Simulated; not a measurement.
# The substitutional impurity C_N in AlN (P6_3mc) at charge 0

How does the lattice of AlN (P6_3mc) respond to C_N at charge 0, and which states lie at the filling edge? The model is a cell of 72 host atoms with 1 N taken out and 1 C put in.

Calculated with an electronic-structure code; plane-wave PAW DFT, r2SCAN; relaxation and single points of a defect supercell.

### Step 1. The structure

The cell holds 72 atoms: 36 Al, 35 N and 1 C. Its edges and angles: a = 9.320 Å, b = 9.320 Å, c = 9.956 Å, α = 90.0°, β = 90.0°, γ = 120.0°. It derives from AlN (space group P6_3mc). Nearest the centre at fractional (0.556, 0.444, 0.440): C35 at 0.00 Å, Al26 at 1.89 Å, Al58 at 1.89 Å, Al34 at 1.89 Å, Al33 at 1.90 Å, N28 at 3.07 Å, N32 at 3.07 Å, N60 at 3.07 Å.

Coordinates:

```xyz
72
Lattice="9.3196 0.0000 0.0000 -4.6598 8.0710 0.0000 0.0000 0.0000 9.9565" Properties=species:S:1:pos:R:3 pbc="T T T"
Al    1.5533    0.8968    2.4852
Al    0.0000    1.7936    4.9743
N     1.5533    0.8968    4.3848
N     0.0000    1.7936    1.8957
Al    1.5533    0.8968    7.4634
Al    0.0000    1.7936    9.9525
N     1.5533    0.8968    9.3631
N     0.0000    1.7936    6.8739
Al    0.0000    3.5871    2.4852
Al   -1.5533    4.4839    4.9743
N     0.0000    3.5871    4.3848
N    -1.5533    4.4839    1.8957
Al    0.0000    3.5871    7.4634
Al   -1.5533    4.4839    9.9525
N     0.0000    3.5871    9.3631
N    -1.5533    4.4839    6.8739
Al   -1.5533    6.2774    2.4852
Al   -3.1065    7.1742    4.9743
N    -1.5533    6.2774    4.3848
N    -3.1065    7.1742    1.8957
Al   -1.5533    6.2774    7.4634
Al   -3.1065    7.1742    9.9525
N    -1.5533    6.2774    9.3631
N    -3.1065    7.1742    6.8739
Al    4.6598    0.8968    2.4852
Al    3.1065    1.7936    4.9743
N     4.6598    0.8968    4.3848
N     3.1065    1.7936    1.8957
Al    4.6598    0.8968    7.4634
Al    3.1065    1.7936    9.9525
N     4.6598    0.8968    9.3631
N     3.1065    1.7936    6.8739
Al    3.1065    3.5871    2.4852
Al    1.5533    4.4839    4.9743
C     3.1065    3.5871    4.3848
N     1.5533    4.4839    1.8957
Al    3.1065    3.5871    7.4634
Al    1.5533    4.4839    9.9525
N     3.1065    3.5871    9.3631
N     1.5533    4.4839    6.8739
Al    1.5533    6.2774    2.4852
Al    0.0000    7.1742    4.9743
N     1.5533    6.2774    4.3848
N     0.0000    7.1742    1.8957
Al    1.5533    6.2774    7.4634
Al    0.0000    7.1742    9.9525
N     1.5533    6.2774    9.3631
N     0.0000    7.1742    6.8739
Al    7.7663    0.8968    2.4852
Al    6.2130    1.7936    4.9743
N     7.7663    0.8968    4.3848
N     6.2130    1.7936    1.8957
Al    7.7663    0.8968    7.4634
Al    6.2130    1.7936    9.9525
N     7.7663    0.8968    9.3631
N     6.2130    1.7936    6.8739
Al    6.2130    3.5871    2.4852
Al    4.6598    4.4839    4.9743
N     6.2130    3.5871    4.3848
N     4.6598    4.4839    1.8957
Al    6.2130    3.5871    7.4634
Al    4.6598    4.4839    9.9525
N     6.2130    3.5871    9.3631
N     4.6598    4.4839    6.8739
Al    4.6598    6.2774    2.4852
Al    3.1065    7.1742    4.9743
N     4.6598    6.2774    4.3848
N     3.1065    7.1742    1.8957
Al    4.6598    6.2774    7.4634
Al    3.1065    7.1742    9.9525
N     4.6598    6.2774    9.3631
N     3.1065    7.1742    6.8739
```

The host's dielectric constants go in as inputs: (4.49, 4.49, 4.72) for the electrons alone, (8.15, 8.15, 9.65) with the ions, computed on the host (DFPT, PBEsol, on the r2SCAN cell), and a cell off the functional's own equilibrium shifts the ionic part.

The cell's shortest repeat is 9.3 Å.

Spin is on, and the cell's moment is fixed at 1 μB.

### Step 2. Geometry, r2SCAN

Each atom starts 0.05 Å or so off its site in a random direction: a symmetric start keeps its symmetry, and would miss off-centre moves and Jahn–Teller distortions. Forces are taken at one point at (¼, ¼, ¼). The electron count is odd, so at least one spin is unpaired; this run locks the moment at 1 μB.

File q0_M1.relax/input.yaml:

```yaml
crystal:
  lattice:
    - [9.31956554, 9.0e-08, 0.0]
    - [-4.65978284, 8.07098046, 0.0]
    - [0.0, 0.0, 9.95647772]
  atoms:
    - { symbol: Al, position: [0.22222222, 0.11111111, 0.24960167] }
    - { symbol: Al, position: [0.11111111, 0.22222222, 0.49960167] }
    - { symbol: "N", position: [0.22222222, 0.11111111, 0.44039833] }
    - { symbol: "N", position: [0.11111111, 0.22222222, 0.19039833] }
    - { symbol: Al, position: [0.22222222, 0.11111111, 0.74960167] }
    - { symbol: Al, position: [0.11111111, 0.22222222, 0.99960167] }
    - { symbol: "N", position: [0.22222222, 0.11111111, 0.94039833] }
    - { symbol: "N", position: [0.11111111, 0.22222222, 0.69039833] }
    - { symbol: Al, position: [0.22222222, 0.44444444, 0.24960167] }
    - { symbol: Al, position: [0.11111111, 0.55555556, 0.49960167] }
    - { symbol: "N", position: [0.22222222, 0.44444444, 0.44039833] }
    - { symbol: "N", position: [0.11111111, 0.55555556, 0.19039833] }
    - { symbol: Al, position: [0.22222222, 0.44444444, 0.74960167] }
    - { symbol: Al, position: [0.11111111, 0.55555556, 0.99960167] }
    - { symbol: "N", position: [0.22222222, 0.44444444, 0.94039833] }
    - { symbol: "N", position: [0.11111111, 0.55555556, 0.69039833] }
    - { symbol: Al, position: [0.22222222, 0.77777778, 0.24960167] }
    - { symbol: Al, position: [0.11111111, 0.88888889, 0.49960167] }
    - { symbol: "N", position: [0.22222222, 0.77777778, 0.44039833] }
    - { symbol: "N", position: [0.11111111, 0.88888889, 0.19039833] }
    - { symbol: Al, position: [0.22222222, 0.77777778, 0.74960167] }
    - { symbol: Al, position: [0.11111111, 0.88888889, 0.99960167] }
    - { symbol: "N", position: [0.22222222, 0.77777778, 0.94039833] }
    - { symbol: "N", position: [0.11111111, 0.88888889, 0.69039833] }
    - { symbol: Al, position: [0.55555556, 0.11111111, 0.24960167] }
    - { symbol: Al, position: [0.44444444, 0.22222222, 0.49960167] }
    - { symbol: "N", position: [0.55555556, 0.11111111, 0.44039833] }
    - { symbol: "N", position: [0.44444444, 0.22222222, 0.19039833] }
    - { symbol: Al, position: [0.55555556, 0.11111111, 0.74960167] }
    - { symbol: Al, position: [0.44444444, 0.22222222, 0.99960167] }
    - { symbol: "N", position: [0.55555556, 0.11111111, 0.94039833] }
    - { symbol: "N", position: [0.44444444, 0.22222222, 0.69039833] }
    - { symbol: Al, position: [0.55555556, 0.44444444, 0.24960167] }
    - { symbol: Al, position: [0.44444444, 0.55555556, 0.49960167] }
    - { symbol: C, position: [0.55555556, 0.44444444, 0.44039833] }
    - { symbol: "N", position: [0.44444444, 0.55555556, 0.19039833] }
    - { symbol: Al, position: [0.55555556, 0.44444444, 0.74960167] }
    - { symbol: Al, position: [0.44444444, 0.55555556, 0.99960167] }
    - { symbol: "N", position: [0.55555556, 0.44444444, 0.94039833] }
    - { symbol: "N", position: [0.44444444, 0.55555556, 0.69039833] }
    - { symbol: Al, position: [0.55555556, 0.77777778, 0.24960167] }
    - { symbol: Al, position: [0.44444444, 0.88888889, 0.49960167] }
    - { symbol: "N", position: [0.55555556, 0.77777778, 0.44039833] }
    - { symbol: "N", position: [0.44444444, 0.88888889, 0.19039833] }
    - { symbol: Al, position: [0.55555556, 0.77777778, 0.74960167] }
    - { symbol: Al, position: [0.44444444, 0.88888889, 0.99960167] }
    - { symbol: "N", position: [0.55555556, 0.77777778, 0.94039833] }
    - { symbol: "N", position: [0.44444444, 0.88888889, 0.69039833] }
    - { symbol: Al, position: [0.88888889, 0.11111111, 0.24960167] }
    - { symbol: Al, position: [0.77777778, 0.22222222, 0.49960167] }
    - { symbol: "N", position: [0.88888889, 0.11111111, 0.44039833] }
    - { symbol: "N", position: [0.77777778, 0.22222222, 0.19039833] }
    - { symbol: Al, position: [0.88888889, 0.11111111, 0.74960167] }
    - { symbol: Al, position: [0.77777778, 0.22222222, 0.99960167] }
    - { symbol: "N", position: [0.88888889, 0.11111111, 0.94039833] }
    - { symbol: "N", position: [0.77777778, 0.22222222, 0.69039833] }
    - { symbol: Al, position: [0.88888889, 0.44444444, 0.24960167] }
    - { symbol: Al, position: [0.77777778, 0.55555556, 0.49960167] }
    - { symbol: "N", position: [0.88888889, 0.44444444, 0.44039833] }
    - { symbol: "N", position: [0.77777778, 0.55555556, 0.19039833] }
    - { symbol: Al, position: [0.88888889, 0.44444444, 0.74960167] }
    - { symbol: Al, position: [0.77777778, 0.55555556, 0.99960167] }
    - { symbol: "N", position: [0.88888889, 0.44444444, 0.94039833] }
    - { symbol: "N", position: [0.77777778, 0.55555556, 0.69039833] }
    - { symbol: Al, position: [0.88888889, 0.77777778, 0.24960167] }
    - { symbol: Al, position: [0.77777778, 0.88888889, 0.49960167] }
    - { symbol: "N", position: [0.88888889, 0.77777778, 0.44039833] }
    - { symbol: "N", position: [0.77777778, 0.88888889, 0.19039833] }
    - { symbol: Al, position: [0.88888889, 0.77777778, 0.74960167] }
    - { symbol: Al, position: [0.77777778, 0.88888889, 0.99960167] }
    - { symbol: "N", position: [0.88888889, 0.77777778, 0.94039833] }
    - { symbol: "N", position: [0.77777778, 0.88888889, 0.69039833] }
  host:
    repeats: [3, 3, 2]
    atoms:
      - { symbol: Al, position: [0.66666667, 0.33333333, 0.49920333] }
      - { symbol: Al, position: [0.33333333, 0.66666667, 0.99920333] }
      - { symbol: "N", position: [0.66666667, 0.33333333, 0.88079667] }
      - { symbol: "N", position: [0.33333333, 0.66666667, 0.38079667] }
basis:
  ecutwfc: 500
  xc_grid: 2
hamiltonian:
  xc: r2scan
  pseudopotentials: { kind: paw, paw: { folder: soft_1 } }
kpoints:
  mp_grid: { grid: [1, 1, 1], shift: [0.25, 0.25, 0.25] }
magnetization:
  spin_polarized: true
  initial_magnetization: 1
  spin_locking: { lock_magnetization: hard }
scf:
  occupations: { method: fixed }
  max_iter: 80
output:
  forces: true
  charged_corrections:
    epsilon: [4.49, 4.49, 4.72]
    static_epsilon: [8.15, 8.15, 9.65]
    defect_position: [0.555556, 0.444444, 0.440398]
relax:
  f_tol: 0.02
  max_steps: 80
  random_displacement: { amplitude: 0.05, seed: 5747 }
checkpoint:
  write: "../q0_M1.relax.run"
  compress: false
  write_wavefunctions: true
  write_every: 100000
```

Started as:

```bash
dft run input.yaml --threads 4 --pin off --max-ram 7536MiB --backend cpu --events-out ev --progress --plain --runs-dir out
```

Numbers of over 12 decimals in the logs are rounded to 6 here.

Log:

```text
[... repeated set-up lines and file paths are left out, and long positions are rounded to six places ...]
Warning: This run holds its total moment fixed (magnetization.spin_locking.lock_magnetization: hard) and mixes its density by anderson or broyden (scf.mixing.algorithm, typed or taken by auto). [...]
Engine: dft, x86_64-unknown-linux-gnu
Pseudopotentials: kind: paw
Pseudopotential: Al, paw, valence charge 3, recommended cutoff 500 eV (meta_gga), soft_1/Al.paw
Pseudopotential: N, paw, valence charge 5, recommended cutoff 500 eV (meta_gga), soft_1/N.paw
Pseudopotential: C, paw, valence charge 4, recommended cutoff 500 eV (meta_gga), soft_1/C.paw
Functional definition: r2SCAN
  parameter k0 = 0.174
  parameter k1 = 0.065
  parameter a1 = 4.9479
  exchange = r2scan_x(k0 = k0, k1 = k1, a1 = a1)
  correlation = r2scan_c
Crystal: 72 atoms, lattice volume = 748.907 Å³
Basis set: ecut = 500 eV, 18913 PW (Γ), exchange–correlation on 144×144×150 points (8 copies of the dense FFT grid, shifted against one another)
Bands: 216, of which v1, the nominal top of the filled ones, is band 144 counted from 1 (143 counted from 0)
Symmetry: 1 space group operations
k-points: 1
Non-local potential: Al, projectors of the file, l = 0: 2, l = 1: 2, l = 2: 1
Non-local potential: N, projectors of the file, l = 0: 2, l = 1: 2, l = 2: 1
Non-local potential: C, projectors of the file, l = 0: 2, l = 1: 2, l = 2: 1
PAW form: soft (Blöchl's): semilocal exchange-correlation on the pseudo side does not see the compensation charge
PAW frozen core: Al, regenerated for the run's functional (the file was generated under x = pbe(κ = 0.804, μ = 0.219515), c = pbe(β = 0.066725))
PAW frozen core: N, regenerated for the run's functional (the file was generated under x = pbe(κ = 0.804, μ = 0.219515), c = pbe(β = 0.066725))
PAW frozen core: C, regenerated for the run's functional (the file was generated under x = pbe(κ = 0.804, μ = 0.219515), c = pbe(β = 0.066725))
PAW one-centre angular grid: Al, 302 points (default); XC on 160 Gauss nodes
PAW one-centre angular grid: N, 302 points (default); XC on 160 Gauss nodes
PAW one-centre angular grid: C, 302 points (default); XC on 219 of its mesh's 2255 points in the sphere
Initial density: superposition of atomic densities (chi_scale 0.1, normalization cell, long waves kept (reshape's long-wave potential 0.24 eV rms))
Starting moments: Σ|m| = 1 μB on 72 of 72 sites
Initial wavefunctions: pseudopotential atomic-orbital guess
Functional: x = r2scan, c = r2scan; τ floored in thin density (d = 2e-4 eV/Å³)
SCF iter   1: F=—  HF=-33324.457837 eV  |F-HF|=—  |Δ(HF+E_count)|=         —  Δρ=6.78e-2 (↑6.78e-2 ↓6.66e-2)  dr2=1.74e2  dr2_τ=4.85e0  dr2_m=2.73e-2  M=1.000 μB ∫|m|=1.001 μB  β_m=1.20  ethr=3.10e-3  ⟨swp⟩=6.0  Hψ=1492  notcnv=0  defer=132
preconditioner: auto → Resta (q_TF=auto, 2.325 Å⁻¹)  ε∞=3.3  [insulator: Δε(μ)=0.086 eV  Ē_g=15.141 eV  n_scr=156 (ndim 8)  ℏωp=23.0 eV  f_vac=0.000  ε∞_Penn≈3.3]
spin=Collinear: Resta preconditioning applied to the charge; magnetization (m = ρ↑ − ρ↓) channel mixes plain (no charge-response kernel on spin).
SCF iter   2: F=—  HF=-33289.881788 eV  |F-HF|=—  |Δ(HF+E_count)|=    3.46e1  Δρ=3.52e-2 (↑3.52e-2 ↓3.50e-2)  dr2=4.76e1  dr2_τ=3.80e-1  dr2_m=4.27e-2  M=1.000 μB ∫|m|=1.167 μB  β_m=1.20  ethr=3.10e-3  ⟨swp⟩=3.0  Hψ=752  notcnv=0  defer=140  κ⁻¹=1.0e0(r=1)
SCF iter   3: F=—  HF=-33285.213986 eV  |F-HF|=—  |Δ(HF+E_count)|=    4.67e0  Δρ=1.82e-2 (↑1.75e-2 ↓1.82e-2)  dr2=6.08e0  dr2_τ=6.52e-2  dr2_m=6.10e-2  M=1.000 μB ∫|m|=1.237 μB  β_m=1.20  ethr=3.10e-3  ⟨swp⟩=3.0  Hψ=833  notcnv=0  defer=136  κ⁻¹=7.0e-2(r=2)
SCF iter   4: F=—  HF=-33285.915668 eV  |F-HF|=—  |Δ(HF+E_count)|=   7.02e-1  Δρ=1.25e-2 (↑1.25e-2 ↓1.25e-2)  dr2=2.55e0  dr2_τ=3.32e-2  dr2_m=1.85e-3  M=1.000 μB ∫|m|=1.189 μB  β_m=1.20  ethr=2.12e-3  ⟨swp⟩=2.0  Hψ=675  notcnv=0  defer=139  κ⁻¹=7.5e-3(r=3)
SCF iter   5: F=—  HF=-33286.101761 eV  |F-HF|=—  |Δ(HF+E_count)|=   1.86e-1  Δρ=3.00e-3 (↑2.79e-3 ↓3.00e-3)  dr2=1.66e-1  dr2_τ=2.87e-3  dr2_m=5.54e-3  M=1.000 μB ∫|m|=1.189 μB  β_m=1.20  ethr=8.89e-4  ⟨swp⟩=2.0  Hψ=527  notcnv=0  defer=138  κ⁻¹=1.2e-3(r=4)
SCF iter   6: F=—  HF=-33286.130314 eV  |F-HF|=—  |Δ(HF+E_count)|=   2.86e-2  Δρ=1.61e-3 (↑1.32e-3 ↓1.61e-3)  dr2=4.95e-2  dr2_τ=5.30e-4  dr2_m=6.42e-4  M=1.000 μB ∫|m|=1.169 μB  β_m=1.20  ethr=5.77e-5  ⟨swp⟩=2.5  Hψ=670  notcnv=0  defer=141  κ⁻¹=3.5e-4(r=5)
SCF iter   7: F=—  HF=-33286.132473 eV  |F-HF|=—  |Δ(HF+E_count)|=   2.16e-3  Δρ=7.52e-4 (↑6.40e-4 ↓7.52e-4)  dr2=8.86e-3  dr2_τ=9.93e-5  dr2_m=2.56e-4  M=1.000 μB ∫|m|=1.168 μB  β_m=1.20  ethr=1.73e-5  ⟨swp⟩=3.0  Hψ=525  notcnv=0  defer=141  κ⁻¹=6.4e-5(r=6)
SCF iter   8: F=—  HF=-33286.133373 eV  |F-HF|=—  |Δ(HF+E_count)|=   8.99e-4  Δρ=5.33e-4 (↑4.60e-4 ↓5.33e-4)  dr2=4.91e-3  dr2_τ=3.39e-5  dr2_m=2.61e-5  M=1.000 μB ∫|m|=1.166 μB  β_m=1.20  ethr=3.09e-6  ⟨swp⟩=2.0  Hψ=523  notcnv=0  defer=141  κ⁻¹=9.6e-6(r=7)
SCF iter   9: F=—  HF=-33286.133315 eV  |F-HF|=—  |Δ(HF+E_count)|=   5.77e-5  Δρ=1.67e-4 (↑1.67e-4 ↓1.67e-4)  dr2=6.46e-4  dr2_τ=6.06e-6  dr2_m=1.58e-5  M=1.000 μB ∫|m|=1.165 μB  β_m=1.20  ethr=1.71e-6  ⟨swp⟩=2.0  Hψ=523  notcnv=0  defer=141  κ⁻¹=2.7e-6(r=8)
[...]
relax step   2: F+E_penalty+E_count = -33287.65607812 eV  Δ(F+E_penalty+E_count) = -1.523e0 eV  max|allowed force component| = 1.030e0 eV/Å  Δτ_max = 0.0757 Å  (8 SCF iters, dr2 threshold 1.00e-4 eV, accepted)
relax step   3: F+E_penalty+E_count = -33287.90397689 eV  Δ(F+E_penalty+E_count) = -2.479e-1 eV  max|allowed force component| = 1.890e0 eV/Å  Δτ_max = 0.2000 Å  (8 SCF iters, dr2 threshold 6.64e-5 eV, accepted)
relax step   4: F+E_penalty+E_count = -33288.22871468 eV  Δ(F+E_penalty+E_count) = -3.247e-1 eV  max|allowed force component| = 4.388e-1 eV/Å  Δτ_max = 0.1747 Å  (7 SCF iters, dr2 threshold 1.00e-4 eV, accepted)
relax step   5: F+E_penalty+E_count = -33288.24125741 eV  Δ(F+E_penalty+E_count) = -1.254e-2 eV  max|allowed force component| = 3.431e-2 eV/Å  Δτ_max = 0.0220 Å  (7 SCF iters, dr2 threshold 1.20e-5 eV, accepted)
[...]
relax step   6: F+E_penalty+E_count = -33288.24162134 eV  Δ(F+E_penalty+E_count) = -3.639e-4 eV  max|allowed force component| = 1.197e-2 eV/Å  Δτ_max = 0.0020 Å  (7 SCF iters, accepted)
NSCF: frozen V_eff on 1 k-points
the band table was solved once a step of the walk had ended and its energy, with any forces and stress, was formed, with the checks that follow a solve (2322 applications of the Hamiltonian). They found nothing against the state; [...]
iter 1 solved again at ethr=8.80e-12 eV; its pass at ethr=3.10e-3 eV (dr2=2.52e-8 eV) is discarded
SCF iter   1: F=—  HF=-33288.241621 eV  |F-HF|=—  |Δ(HF+E_count)|=         —  Δρ=1.29e-6 (↑1.07e-6 ↓1.29e-6)  dr2=2.53e-8  dr2_τ=1.68e-10  dr2_m=3.68e-10  M=1.000 μB ∫|m|=1.165 μB  β_m=1.20  ethr=8.80e-12  ⟨swp⟩=1.0  Hψ=1204  notcnv=0
SCF iter   2: F=-33288.241621 eV  HF=-33288.241621 eV  |F-HF|=4.69e-9  |Δ(HF+E_count)|=   6.06e-9  Δρ=1.03e-6 (↑8.57e-7 ↓1.03e-6)  dr2=1.59e-8  dr2_τ=9.53e-11  dr2_m=1.56e-10  M=1.000 μB ∫|m|=1.165 μB  ethr=8.80e-12  ⟨swp⟩=3.0  Hψ=943  notcnv=0
SCF 7 converged in 2 iterations: F = -33288.241621 eV  dr2 = 1.59e-8
NSCF: frozen V_eff on 1 k-points
the band table was solved once a step of the walk had ended and its energy, with any forces and stress, was formed, with the checks that follow a solve (1554 applications of the Hamiltonian). They found nothing against the state; [...]
SCF converged after 2 iterations
Stability not checked: this state was not tested for a lower state beside it, because the mixer in use, unlike msr1, does not test its closes by its own steps (another_mixer; see scf.mixing.algorithm and scf.lower_state_search)
Magnetization: 1.0000 μB (144.0000 up, 143.0000 down)
Absolute magnetization: 1.1678 μB (∫|ρ↑−ρ↓|, with the PAW one-centre terms)
Spin contamination: 0.0060 ħ² per cell (⟨S²⟩ above its minimum at these occupations)
Per-site moments (μB) at R_I (Å): [(-4.1697705362300914e-5, 0.776574), (-5.941899102227594e-6, 0.778143), (-0.0017707, 0.769752), [... 69 left out ...]
Free energy (F): -33288.241621 eV
Harris-Foulkes:  -33288.241621 eV  (|F-HF|=4.69e-9)
Internal energy: -33288.241621 eV  (E = F + TS)
E sigma→0 (E₀):  -33288.241621 eV
Fermi energy:    7.207643 (↑ 7.050402, ↓ 7.207643) eV
--- Per-component energies (eV) ---
  E_band       = 416.112512
  E_kinetic    = 5638.603605
  E_local      = -7485.351433  (includes V_loc(G=0)·N_el)
  E_nonlocal   = 1560.993595
  E_hartree    = 2787.722622
  E_xc         = -3455.375465
  E_vxc        = -4225.414535  (∫ρ·V_xc dr)
  E_paw        = -21751.391768  (= ΣΔE_a)
  E_vpaw       = -872.852161  (= ΣTr[D̂ρ^β])
  E_aug_tail   = 0.000451  (compensation charges beyond the density's cutoff)
  E_vtau       = 224.687611  (kinetic-family band-sum trace: ∫τ·v_τ [+ j·A + Jᵃ·Aᵃ] dr)
  E_ewald      = -10580.219796
  E_core_change = -3.223433  (= ΣΔE_core)
  E_smearing   = -0.000000  (= −TS)
  E_closure    = 0.000000  (closes the sum)
  Σ components = -33288.241621   (vs F -33288.241621, Δ=0.00e0)
--- Forces (eV/Å), atoms counted from 1 ---
  atom   1  Al     0.00265022    -0.00053384     0.00576422
  atom   2  Al    -0.00182813     0.00053993     0.00210445
  [... 23 atoms left out ...]
  atom  26  Al     0.00282516     0.01128011     0.01205977
  [... 1 atom left out ...]
  atom  28  N      0.00008571     0.00176315     0.00425235
  [... 3 atoms left out ...]
  atom  32  N     -0.00086776    -0.00083116    -0.00185017
  atom  33  Al    -0.00084787     0.00775465    -0.00914713
  atom  34  Al     0.00142549     0.00028072    -0.00690655
  atom  35  C     -0.00230041    -0.00749060    -0.00115234
  [... 4 atoms left out ...]
  atom  40  N      0.00271565     0.00056890    -0.00017979
  [... 17 atoms left out ...]
  atom  58  Al    -0.00049063    -0.00373269     0.00359730
  [... 1 atom left out ...]
  atom  60  N     -0.00122154    -0.00240437     0.00345243
  [... 3 atoms left out ...]
  atom  64  N     -0.00322225    -0.00115141    -0.00292606
  [... 8 atoms left out ...]
  max |Σ_I F_I| component: 6.05e-3 eV/Å
--- Band table (eV) ---
  k-point 0 ↑: bands = ["-8.7593", "-8.4506", "-8.4240", "-8.3051", [... 208 left out ...] "17.7368", "17.7998", "17.8164", "17.8698"]
  k-point 0 ↓: bands = ["-8.7490", "-8.4433", "-8.4080", "-8.2921", [... 208 left out ...] "17.7565", "17.8177", "17.8358", "17.9211"]
--- Relaxed structure (6 steps of the walk, 6 accepted, 0 SCFs on fresh bases) ---
  F+E_penalty+E_count = -33288.24162134 eV   max|allowed force component| = 1.197e-2 eV/Å
  atoms:
    - { symbol: Al, position: [0.222080, 0.110207, 0.249217] }
    - { symbol: Al, position: [0.111124, 0.223080, 0.499818] }
    [... 23 atoms left out ...]
    - { symbol: Al, position: [0.437521, 0.214721, 0.497460] }
    [... 1 atom left out ...]
    - { symbol: N, position: [0.444338, 0.218701, 0.188121] }
    [... 3 atoms left out ...]
    - { symbol: N, position: [0.444120, 0.221841, 0.689653] }
    - { symbol: Al, position: [0.559930, 0.440346, 0.244663] }
    - { symbol: Al, position: [0.440882, 0.559760, 0.506224] }
    - { symbol: C, position: [0.554406, 0.446976, 0.445712] }
    [... 4 atoms left out ...]
    - { symbol: N, position: [0.442951, 0.557876, 0.695800] }
    [... 17 atoms left out ...]
    - { symbol: Al, position: [0.786160, 0.563244, 0.497906] }
    [... 1 atom left out ...]
    - { symbol: N, position: [0.781768, 0.556253, 0.188236] }
    [... 3 atoms left out ...]
    - { symbol: N, position: [0.779284, 0.556861, 0.690053] }
    [... 8 atoms left out ...]
```

Run time: 2.1 min. Hardware: 4 threads of AMD EPYC 7R13 (Zen 3), shared host; peak memory 2.7 GiB.

[end of part 1 of 2]

[Logs are printed without paths, hosts, clocks, repeated set-up lines and the standing remarks that a program may print on its own settings, such as how far it seeks lower states.]

[Hosts, paths, dates, database ids (printed as entryN), source tags and the programs' standing remarks are cut or masked in the printed files.]

[A defect's name tells the site on which it was built; relaxed atoms can leave that site.]

[For some hosts the program warned that the k-mesh of the response run may be too coarse for force constants and the static dielectric constant; such warnings are not shown here.]
